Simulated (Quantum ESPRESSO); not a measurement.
## Band extrema and thermoelectric coefficients of InP

Wanted: the gap, valleys, effective masses and constant-relaxation-time transport of InP.

Main program and level: Quantum ESPRESSO 7.5; DFT LDA, scalar-relativistic, plane waves, GBRV ultrasoft pseudopotentials.

The database entry behind the starting cell differs from later determinations by our own check (0.1 to 0.3 % short, probably kX units), so it need not match the best structure at ambient conditions.

### Step 1. Set-up

It takes space group F-43m (No. 216, cubic). Conventional cell: a = 5.861 Å, b = 5.861 Å, c = 5.861 Å, α = 90.00°, β = 90.00°, γ = 90.00°. Nearest to In lie 4 P at 2.54 Å. Nearest to P lie 4 In at 2.54 Å. Farther neighbours are not listed.

### Step 2. A first look on a coarse mesh

A cheap first run: it tells metal from semiconductor and sets the mesh and the occupations of what follows.

probe.in reads:

```
&control
   calculation = 'scf'
   prefix = 'x'
   outdir = './tmp'
   pseudo_dir = './pseudo'
   tprnfor = .true.
   tstress = .true.
   verbosity = 'high'
/
&system
   ibrav = 0
   nat = 2
   ntyp = 2
   ecutwfc = 40.0
   ecutrho = 240.0
   occupations = 'smearing'
   smearing = 'gaussian'
   degauss = 0.01
/
&electrons
   conv_thr = 1.0d-07
   mixing_beta = 0.7
   electron_maxstep = 100
/
ATOMIC_SPECIES
 In    114.8180  In.upf
 P      30.9738  P.upf
CELL_PARAMETERS angstrom
     0.000000000    2.930500000    2.930500000
     2.930500000    0.000000000    2.930500000
     2.930500000    2.930500000    0.000000000
ATOMIC_POSITIONS crystal
 In     0.000000000   0.000000000   0.000000000
 P      0.250000000   0.250000000   0.250000000
K_POINTS automatic
 6 6 6 0 0 0
```

On the command line:

```
$ OMP_NUM_THREADS=1 mpirun -n 4 pw.x -nk 4 -in probe.in > probe.out
```

What it wrote:

```text
Program PWSCF v.7.5

     This program is part of the open-source Quantum ESPRESSO suite
     for quantum simulation of materials; please cite
         "P. Giannozzi et al., J. Phys.:Condens. Matter 21 395502 (2009);
         "P. Giannozzi et al., J. Phys.:Condens. Matter 29 465901 (2017);
         "P. Giannozzi et al., J. Chem. Phys. 152 154105 (2020);
     in publications or presentations arising from this work. More details at

     Message from routine setup:
     using ibrav=0 with symmetry is DISCOURAGED, use correct ibrav instead

     G-vector sticks info
     --------------------
     sticks:   dense  smooth     PW     G-vecs:    dense   smooth      PW
     Sum        1027     673    211                21331    11575    1989

     Using Slab Decomposition

     bravais-lattice index     =            0
     lattice parameter (alat)  =       7.8317  a.u.
     unit-cell volume          =     339.6658 (a.u.)^3
     number of atoms/cell      =            2
     number of atomic types    =            2
     number of electrons       =        18.00
     number of Kohn-Sham states=           13
     kinetic-energy cutoff     =      40.0000  Ry
     charge density cutoff     =     240.0000  Ry
     scf convergence threshold =      1.0E-07
     mixing beta               =       0.7000
     number of iterations used =            8  plain     mixing
     Exchange-correlation=  SLA  PZ   NOGX NOGC
                           (   1   1   0   0   0   0   0)

     celldm(1)=   7.831692  celldm(2)=   0.000000  celldm(3)=   0.000000
     celldm(4)=   0.000000  celldm(5)=   0.000000  celldm(6)=   0.000000

     crystal axes: (cart. coord. in units of alat)
               a(1) = (   0.000000   0.707107   0.707107 )
               a(2) = (   0.707107   0.000000   0.707107 )
               a(3) = (   0.707107   0.707107   0.000000 )

     reciprocal axes: (cart. coord. in units 2 pi/alat)
               b(1) = ( -0.707107  0.707107  0.707107 )
               b(2) = (  0.707107 -0.707107  0.707107 )
               b(3) = (  0.707107  0.707107 -0.707107 )

     PseudoPot. # 1 for In read from file:
     ./pseudo/In.upf
     Pseudo is Ultrasoft + core correction, Zval = 13.0
     Using radial grid of  889 points,  6 beta functions with:
                l(1) =   0
                l(2) =   0
                l(3) =   1
                l(4) =   1
                l(5) =   2
                l(6) =   2
     Q(r) pseudized with  6 coefficients,  rinner =    1.400   1.400   1.400
                                                       1.400   1.400

     PseudoPot. # 2 for P  read from file:
     ./pseudo/P.upf
     Pseudo is Ultrasoft + core correction, Zval =  5.0
     Using radial grid of  903 points,  6 beta functions with:
                l(1) =   0
                l(2) =   0
                l(3) =   1
                l(4) =   1
                l(5) =   2
                l(6) =   2
     Q(r) pseudized with  8 coefficients,  rinner =    1.300   1.300   1.300
                                                       1.300   1.300

     atomic species   valence    mass     pseudopotential
     In               13.00   114.81800     In( 1.00)
     P                 5.00    30.97380     P ( 1.00)

     24 Sym. Ops. (no inversion) found

                                    s                        frac. trans.

      isym =  1     identity

 cryst.   s( 1) = (     1          0          0      )
                  (     0          1          0      )
                  (     0          0          1      )

 cart.    s( 1) = (  1.0000000 -0.0000000  0.0000000 )
                  ( -0.0000000  1.0000000  0.0000000 )
                  ( -0.0000000  0.0000000  1.0000000 )

      isym =  2     180 deg rotation - cart. axis [0,0,1]

 cryst.   s( 2) = (     0          1         -1      )
                  (     1          0         -1      )
                  (     0          0         -1      )

 cart.    s( 2) = ( -1.0000000  0.0000000  0.0000000 )
                  (  0.0000000 -1.0000000  0.0000000 )
                  (  0.0000000 -0.0000000  1.0000000 )

      isym =  3     180 deg rotation - cart. axis [0,1,0]

 cryst.   s( 3) = (     0         -1          1      )
                  (     0         -1          0      )
                  (     1         -1          0      )

 cart.    s( 3) = ( -1.0000000 -0.0000000 -0.0000000 )
                  (  0.0000000  1.0000000 -0.0000000 )
                  (  0.0000000  0.0000000 -1.0000000 )

      isym =  4     180 deg rotation - cart. axis [1,0,0]

 cryst.   s( 4) = (    -1          0          0      )
                  (    -1          0          1      )
                  (    -1          1          0      )

 cart.    s( 4) = (  1.0000000  0.0000000 -0.0000000 )
                  ( -0.0000000 -1.0000000 -0.0000000 )
                  ( -0.0000000 -0.0000000 -1.0000000 )

      isym =  5     120 deg rotation - cart. axis [-1,-1,-1]

 cryst.   s( 5) = (     0          0          1      )
[...]
cart.    s( 5) = (  0.0000000  1.0000000 -0.0000000 )
[...]
isym =  6     120 deg rotation - cart. axis [-1,1,1]

 cryst.   s( 6) = (     1         -1          0      )
[...]
cart.    s( 6) = ( -0.0000000 -1.0000000 -0.0000000 )
[...]
isym =  7     120 deg rotation - cart. axis [1,1,-1]

 cryst.   s( 7) = (    -1          1          0      )
[...]
cart.    s( 7) = ( -0.0000000  1.0000000  0.0000000 )
[...]
isym =  8     120 deg rotation - cart. axis [1,-1,1]

 cryst.   s( 8) = (     0          0         -1      )
[...]
cart.    s( 8) = (  0.0000000 -1.0000000  0.0000000 )
[...]
isym =  9     120 deg rotation - cart. axis [1,1,1]

 cryst.   s( 9) = (     0          1          0      )
[...]
cart.    s( 9) = ( -0.0000000  0.0000000  1.0000000 )
[...]
isym = 10     120 deg rotation - cart. axis [-1,1,-1]

 cryst.   s(10) = (    -1          0          1      )
[...]
cart.    s(10) = (  0.0000000 -0.0000000  1.0000000 )
[...]
isym = 11     120 deg rotation - cart. axis [1,-1,-1]

 cryst.   s(11) = (     1          0         -1      )
[...]
cart.    s(11) = (  0.0000000  0.0000000 -1.0000000 )
[...]
isym = 12     120 deg rotation - cart. axis [-1,-1,1]

 cryst.   s(12) = (     0         -1          0      )
[...]
1.0000   0.0000   0.0000   0.0000   0.0000

          k = 0.2357 0.0000-0.0000 (  1447 PWs)   bands (ev):

    -7.4812  -7.4004  -7.4004  -7.2831  -7.2631  -4.4112   4.5020   5.9029
     5.9029   9.2324   9.6780  11.8881  11.8881

     occupation numbers
     1.0000   1.0000   1.0000   1.0000   1.0000   1.0000   1.0000   1.0000
     1.0000   0.0000   0.0000   0.0000   0.0000

          k = 0.3536 0.1179-0.1179 (  1437 PWs)   bands (ev):

    -7.5279  -7.3826  -7.3773  -7.2878  -7.2550  -3.7490   2.6925   5.1896
     5.3967   9.3020  10.3232  12.1250  12.5617

     occupation numbers
     1.0000   1.0000   1.0000   1.0000   1.0000   1.0000   1.0000   1.0000
     1.0000   0.0000   0.0000   0.0000   0.0000

          k =-0.2357-0.4714 0.4714 (  1451 PWs)   bands (ev):

    -7.5547  -7.3786  -7.3682  -7.2764  -7.2549  -2.9519   1.1466   4.5096
     5.3164   9.1613  10.9860  12.3389  13.1902

     occupation numbers
     1.0000   1.0000   1.0000   1.0000   1.0000   1.0000   1.0000   1.0000
     1.0000   0.0000   0.0000   0.0000   0.0000

          k =-0.1179-0.3536 0.3536 (  1453 PWs)   bands (ev):

    -7.5425  -7.3819  -7.3761  -7.2692  -7.2647  -3.1765   1.5388   4.3273
     5.7005   9.2821  11.2290  11.9834  12.9505

     occupation numbers
     1.0000   1.0000   1.0000   1.0000   1.0000   1.0000   1.0000   1.0000
     1.0000   0.0000   0.0000   0.0000   0.0000

          k = 0.0000-0.2357 0.2357 (  1444 PWs)   bands (ev):

[...]
occupation numbers
[...]
k = 0.4714 0.0000-0.0000 (  1439 PWs)   bands (ev):

[...]
occupation numbers
[...]
k =-0.1179-0.5893 0.5893 (  1459 PWs)   bands (ev):

[...]
occupation numbers
[...]
k =-0.0000-0.4714 0.4714 (  1464 PWs)   bands (ev):

[...]
occupation numbers
[...]
k =-0.7071 0.0000 0.0000 (  1428 PWs)   bands (ev):

    -7.6129  -7.3245  -7.3200  -7.3200  -7.2356  -2.3965   0.8488   4.3697
     4.3697   8.3362   8.8529  15.6894  16.1291

     occupation numbers
     1.0000   1.0000   1.0000   1.0000   1.0000   1.0000   1.0000   1.0000
     1.0000   0.0000   0.0000   0.0000   0.0000

          k =-0.2357-0.4714 0.7071 (  1458 PWs)   bands (ev):

    -7.5597  -7.3714  -7.3524  -7.2924  -7.2534  -3.0484   1.7408   3.9671
     4.9803  10.1642  10.3602  11.6452  14.0859

     occupation numbers
     1.0000   1.0000   1.0000   1.0000   1.0000   1.0000   1.0000   1.0000
     1.0000   0.0000   0.0000   0.0000   0.0000

          k =-0.1179-0.3536 0.5893 (  1448 PWs)   bands (ev):

    -7.5693  -7.3719  -7.3413  -7.2865  -7.2584  -2.5479   1.0930   3.5696
     4.6115  10.2570  10.8630  12.2895  14.0137

     occupation numbers
     1.0000   1.0000   1.0000   1.0000   1.0000   1.0000   1.0000   1.0000
     1.0000   0.0000   0.0000   0.0000   0.0000

          k =-0.7071 0.2357 0.0000 (  1458 PWs)   bands (ev):

    -7.5890  -7.3535  -7.3285  -7.3012  -7.2498  -2.3342   0.9549   3.8762
     3.8859   9.8805  10.2213  13.3677  13.6413

     occupation numbers
     1.0000   1.0000   1.0000   1.0000   1.0000   1.0000   1.0000   1.0000
     1.0000   0.0000   0.0000   0.0000   0.0000

     the Fermi energy is     6.9889 ev

!    total energy              =    -148.70233356 Ry
     estimated scf accuracy    <       0.00000008 Ry
     smearing contrib. (-TS)   =      -0.00000554 Ry
     internal energy E=F+TS    =    -148.70232801 Ry

     The total energy is F=E-TS. E is the sum of the following terms:
     one-electron contribution =     -55.84490355 Ry
     hartree contribution      =      40.00334450 Ry
     xc contribution           =     -43.14036474 Ry
     ewald contribution        =     -89.72040422 Ry

     convergence has been achieved in   7 iterations

     Forces acting on atoms (cartesian axes, Ry/au):

     atom    1 type  1   force =     0.00000000   -0.00000000   -0.00000000
     atom    2 type  2   force =     0.00000000    0.00000000   -0.00000000
     The non-local contrib.  to forces
     atom    1 type  1   force =     0.00000000    0.00000000   -0.00000000
     atom    2 type  2   force =     0.00000000    0.00000000   -0.00000000
     The ionic contribution  to forces
     atom    1 type  1   force =     0.00000000    0.00000000    0.00000000
     atom    2 type  2   force =     0.00000000   -0.00000000    0.00000000
     The local contribution  to forces
     atom    1 type  1   force =    -0.00000000    0.00000000    0.00000000
     atom    2 type  2   force =    -0.00000000   -0.00000000   -0.00000000
     The core correction contribution to forces
     atom    1 type  1   force =     0.00000000    0.00000000   -0.00000000
     atom    2 type  2   force =    -0.00000000   -0.00000000   -0.00000000
     The Hubbard contrib.    to forces
     atom    1 type  1   force =     0.00000000    0.00000000    0.00000000
     atom    2 type  2   force =     0.00000000    0.00000000    0.00000000
     The SCF correction term to forces
     atom    1 type  1   force =     0.00000000   -0.00000000    0.00000000
     atom    2 type  2   force =     0.00000000   -0.00000000   -0.00000000

     Total force =     0.000000     Total SCF correction =     0.000000

     Computing stress (Cartesian axis) and pressure

          total   stress  (Ry/bohr**3)                   (kbar)     P=      -17.20
  -0.00011694  -0.00000000   0.00000000          -17.20       -0.00        0.00
  -0.00000000  -0.00011694  -0.00000000           -0.00      -17.20       -0.00
   0.00000000  -0.00000000  -0.00011694            0.00       -0.00      -17.20

     kinetic stress (kbar)  12011.94     -0.00     -0.00
                               -0.00  12011.94     -0.00
                               -0.00     -0.00  12011.94

     local   stress (kbar)   -905.05     -0.00      0.00
                               -0.00   -905.05      0.00
                                0.00      0.00   -905.05

     nonloc. stress (kbar)   -375.80     -0.00     -0.00
                               -0.00   -375.80     -0.00
                               -0.00     -0.00   -375.80

     hartree stress (kbar)   5774.99      0.00      0.00
                                0.00   5774.99     -0.00
                                0.00     -0.00   5774.99

     exc-cor stress (kbar)   6407.79      0.00      0.00
                                0.00   6407.79      0.00
                                0.00      0.00   6407.79

     corecor stress (kbar)  -9978.81     -0.00     -0.00
                               -0.00  -9978.81     -0.00
                               -0.00     -0.00  -9978.81

     ewald   stress (kbar) -12952.27      0.00      0.00
                                0.00 -12952.27      0.00
                                0.00      0.00 -12952.27

     hubbard stress (kbar)      0.00      0.00      0.00
                                0.00      0.00      0.00
                                0.00      0.00      0.00

     DFT-D   stress (kbar)      0.00      0.00      0.00
[...]
XDM     stress (kbar)      0.00      0.00      0.00
[...]
dft-nl  stress (kbar)      0.00      0.00      0.00
                                0.00      0.00      0.00
                                0.00      0.00      0.00

     TS-vdW  stress (kbar)      0.00      0.00      0.00
                                0.00      0.00      0.00
                                0.00      0.00      0.00

     MDB     stress (kbar)      0.00      0.00      0.00
                                0.00      0.00      0.00
                                0.00      0.00      0.00

     3D-RISM stress (kbar)      0.00      0.00      0.00
                                0.00      0.00      0.00
                                0.00      0.00      0.00

     Writing all to output data dir ./tmp/x.save/ :
     XML data file, charge density, pseudopotentials, collected wavefunctions

   JOB DONE.
```

Run time: 2.2 s. Hardware: 4 MPI ranks of Arm Neoverse V2, shared host; peak memory 0.08 GiB; 8.6 s of CPU time.

Numbers from this step:

```yaml
free_energy: -2023.1983 eV
energy_per_atom: -1011.5991 eV
volume_per_atom: 25.17 Å³
pressure: -1.72 GPa
gap_on_the_ground_state_mesh: 0.4532 eV
```

The cell starts stretched (-1.7 GPa), and the mesh shows a gap of 0.45 eV.

[end of part 1 of 5]

[Launcher and loader lines and one remark on files are left out of these logs.]

[Logs are printed without paths, hosts, clocks, repeated set-up lines and the standing remarks that a program may print on its own settings, such as how far it seeks lower states.]

[Hosts, paths, dates, database ids (printed as entryN), source tags and the programs' standing remarks are cut or masked in the printed files.]
